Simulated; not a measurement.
# ScSi with a Sc vacancy: unfolded bands, part 3 of 3

How much of the parent's band structure survives the defect in ScSi with a Sc vacancy?

DFT, PBEsol, plane-wave PAW, default files, scalar-relativistic.

So far. Step 2 (The host crystal): At -2.8 GPa the cell is away from the equilibrium volume of this level: left free, it would shrink. Step 4 (Effective bands): The largest force component on a free atom is 0.013 eV/Å, so the atoms are at rest for these settings too. At the Fermi level the DOS is 9.91 states/eV a cell, and on the broadened curves Sc 3d holds 73 % of the total there.

**5. Other settings**

This step: DFT, PBEsol, plane-wave PAW, default files, scalar-relativistic; changed: basis.ecutwfc = "300 eV".

Other settings are tried.

The input, input.yaml:

```yaml
crystal:
  lattice:
    - [-1.9969585645, 4.9534918553, -3.66744889]
    - [-1.9969585645, 4.9534918553, 3.66744889]
    - [5.9908756935, 4.9534918553, 0.0]
  atoms:
    - { symbol: Sc, position: [0.9791833251, 0.228959001, 0.0703972488] }
    - { symbol: Sc, position: [0.2271876912, 0.4780104983, 0.5679905453] }
    - { symbol: Sc, position: [0.478959001, 0.7291833251, 0.0703972488] }
    - { symbol: Sc, position: [0.7280104983, 0.9771876912, 0.5679905453] }
    - { symbol: Sc, position: [0.270295693, 0.020295693, 0.4308449638] }
    - { symbol: Sc, position: [0.5187768646, 0.2687768646, 0.9338765429] }
    - { symbol: Sc, position: [0.0240402878, 0.7740402878, 0.9254943455] }
    - { symbol: Si, position: [0.1844653399, 0.4412005034, 0.2150266482] }
    - { symbol: Si, position: [0.4485654655, 0.6891861837, 0.704933304] }
    - { symbol: Si, position: [0.6912005034, 0.9344653399, 0.2150266482] }
    - { symbol: Si, position: [0.9391861837, 0.1985654655, 0.704933304] }
    - { symbol: Si, position: [0.0618307933, 0.8118307933, 0.2896936381] }
    - { symbol: Si, position: [0.3090612139, 0.0590612139, 0.7928476309] }
    - { symbol: Si, position: [0.5575066682, 0.3075066682, 0.2870590444] }
    - { symbol: Si, position: [0.8111357438, 0.5611357438, 0.7930918569] }
kpoints:
  mp_grid: { grid: [6, 6, 4] }
scf:
  occupations: { method: fermi_dirac, width: 0.05 }
  n_extra_bands: 17
hamiltonian:
  xc: pbesol
  pseudopotentials: { kind: paw }
output:
  forces: true
  stress: true
  eigenstates:
    kpoints:
      - [0.0, 0.0, 0.0]
      - [0.25, 0.25, 0.25]
      - [0.5, 0.5, 0.5]
      - [0.3953155, 0.3953155, -0.1859465]
      - [0.290631, 0.290631, 0.128107]
      - [-0.21797325, -0.21797325, -0.34608025]
      # [... 10 more points ...]
      - [-0.1046845, -0.1046845, -0.1859465]
      - [0.0, 0.0, 0.5]
    e_range: [-9.0, 4.0]
    unfold: { supercell_matrix: [[-1, 0, -1], [-1, 0, 1], [1, 2, 0]] }
basis:
  ecutwfc: "300 eV"
```

Launch:

```
$ dft run input.yaml --threads 4 --pin off --max-ram 12288MiB --backend cpu --events-out ev --progress --plain --runs-dir out
```

Numbers of over 12 decimals in the logs are rounded to 6 here.

The log of the run:

```text
Warning: basis.ecutwfc = 300 eV is below the records' recommended 420 eV, and the density's cutoff is lower with it unless basis.ecutrho_ratio is high enough to keep the records' density cutoff: compare with a run at a higher cutoff
[...]
Crystal: 15 atoms, lattice volume = 290.225 Å³
Basis set: ecut = 300 eV, 3403 PW (Γ), exchange–correlation on 80×80×90 points (8 copies of the dense FFT grid, shifted against one another)
Bands: 72, of which v1, the nominal top of the filled ones, is band 55 counted from 1 (54 counted from 0)
Symmetry: 2 space group operations
[...]
k-points: 47 of 144 (time reversal used)
[...]
SCF iter   1: F=—  HF=-19762.061306 eV  |F-HF|=—  |Δ(HF+E_count)|=         —  Δρ=4.24e-3  dr2=5.41e-2  ethr=1.77e-3  ⟨swp⟩=6.2  Hψ=14562  notcnv=0  defer=75
[...]
SCF iter   8: F=-19762.047743 eV  HF=-19762.047743 eV  |F-HF|=2.53e-9  |Δ(HF+E_count)|=   2.18e-8  Δρ=1.87e-6  dr2=1.12e-8  ethr=9.17e-11  ⟨swp⟩=13.9  Hψ=13113  notcnv=0
SCF 1 converged in 8 iterations: F = -19762.047743 eV  dr2 = 1.12e-8
[...]
SCF converged after 8 iterations
Free energy (F): -19762.047743 eV
[...]
Internal energy: -19761.967473 eV  (E = F + TS)
E sigma→0 (E₀):  -19762.007608 eV
Entropy (-TS):   -0.080270 eV (-5.351 meV/atom)
Fermi energy:    9.187963 eV
[...]
--- Forces (eV/Å), atoms counted from 1 ---
  atom   1  Sc     0.00116089    -0.00013782     0.00187313
  atom   2  Sc     0.00315794     0.00126688    -0.00306584
  atom   3  Sc     0.00116089    -0.00013782    -0.00187313
  atom   4  Sc     0.00315794     0.00126688     0.00306584
  atom   5  Sc    -0.01271660     0.00131125     0.00000000
  atom   6  Sc    -0.00345515     0.00742361     0.00000000
  atom   7  Sc     0.00319717    -0.00378825     0.00000000
  atom   8  Si     0.00240153     0.00367826     0.00338536
  atom   9  Si     0.00170740    -0.00605221    -0.00490653
  atom  10  Si     0.00240153     0.00367826    -0.00338536
  atom  11  Si     0.00170740    -0.00605221     0.00490653
  atom  12  Si     0.00565249     0.00822205     0.00000000
  atom  13  Si    -0.00776980    -0.01395678     0.00000000
  atom  14  Si     0.00642118     0.00338781     0.00000000
  atom  15  Si    -0.00817073    -0.00012269     0.00000000
  max |Σ_I F_I| component: 1.41e-5 eV/Å
--- Stress (GPa, compression-positive) ---
       -2.874238      -0.048302       0.000000
       -0.048302      -3.072415       0.000000
        0.000000       0.000000      -3.011347
  P = ⅓ Tr σ = -2.9860 GPa (-29.860 kbar)
--- Band table (eV; the first three rows and the last of 47) ---
  k-point 0: bands = [... 51 lower, 8.3589, 9.1753, 9.2225, 9.3962, 9.4639, 9.7165, 9.8727, 10.0587, ... 13 higher]
  k-point 1: bands = [... 51 lower, 8.3181, 8.9767, 8.9846, 9.5388, 9.5906, 9.8732, 9.9140, 10.0052, ... 13 higher]
  k-point 2: bands = [... 51 lower, 8.4176, 8.8604, 8.8744, 9.2974, 9.5634, 9.7455, 9.9289, 10.0035, ... 13 higher]
  k-point 46: bands = [... 51 lower, 8.3959, 8.4593, 8.6723, 8.9387, 9.0219, 9.1117, 9.9276, 10.2120, ... 13 higher]
```

Run time: 28 s. Hardware: 4 threads of Intel Xeon Platinum 8259CL at 2.50GHz (Skylake/Cascade Lake), shared host; peak memory 0.84 GiB.

Residual by cycle:

cycle, log10 residual and a bar from the least value:
```
        1       -1.3 ##############################
        2       -1.7 ############################
        3       -3.0 ######################
        4       -4.0 ##################
        5       -4.7 ###############
        6       -5.6 ###########
        7       -6.7 ######
        8       -8.0
```

The run finished with changed settings (basis.ecutwfc = "300 eV"); it serves as a test.

Side by side:

```csv
quantity,this run,sound run,difference
free energy (eV),-19762.05,-19762.38,0.336
energy at zero smearing (eV),-19762.01,-19762.34,0.336
smearing term TS (eV),0.080270,0.080293,-2.3e-5
Fermi energy (eV),9.1880,9.1856,0.00237
gap by band count (eV),-0.60005,-0.59953,-5.2e-4
pressure (GPa),-2.9860,-2.9993,0.0133
```

**6. What came out**

* least gap of the main run, on its meshes and path: under 0.05 eV or none
* weight of the stored levels near the edges (6 eV each way at most) held by levels of under half a state: 37 %, in 22.3 levels a point
* strongest listed peak within 13 eV of the zero, at 1486.7 eV: 9.8 eV binding, mostly Si 3s
* strongest listed peak within 13 eV of the zero, at 21.2 eV: 0.5 eV binding, mostly Sc 3d
* Sc 3d centre of the filled part: -2.18 eV (2.0 states an atom)

**Reading.** In ScSi with a Sc vacancy, 26 % of the unfolded weight of the stored levels near the edges (6 eV each way at most) lies in levels of weight 0.8 or more, which follow one band of the small cell, and 37 % in levels under 0.5; close or degenerate levels can share a band's weight without a visible splitting, and the cell has no clear gap on its mesh. At 21.2 eV the valence spectrum has its highest listed peaks within 10.8 eV at 0.5 eV (Sc 3d) and 1.8 eV (Sc 3d). At 1486.7 eV the valence spectrum has its highest listed peaks within 13 eV at 2.0 eV (Si 3p), 3.1 eV (mixed, Si 3p leading), 6.2 eV (Si 3s), 8.0 eV (Si 3s) and 9.8 eV (Si 3s), and the deeper Sc 3p line at 27.8 eV is higher still (without the spin–orbit splitting that a measurement shows). The shell named is the one with most of the intensity, cross sections included, not always the one with most states there. In the main run, from 1486.7 eV towards hard X-rays the Si 3s share grows by 14 points, as its cross section falls more slowly with photon energy than those of the shells it gains on. The structure comes from a computed Materials Project entry, not from a measurement. Point labels of the unfolded spectra are those of the small cell's ideal zone; band tables of other cells use their own zones, and a strained cell shifts the points a little. One cell of 15 atoms and one direction of each star were sampled; over many such cells the split levels would merge into broadened bands.

[Logs are printed without paths, hosts, clocks, repeated set-up lines and the standing remarks that a program may print on its own settings, such as how far it seeks lower states.]

[Hosts, paths, dates, database ids (printed as entryN), source tags and the programs' standing remarks are cut or masked in the printed files.]

[Maps of the electrostatic potential energy from the program leave out the sawtooth potential of an applied field or a dipole correction, so their vacuum need not be flat; work functions include it.]
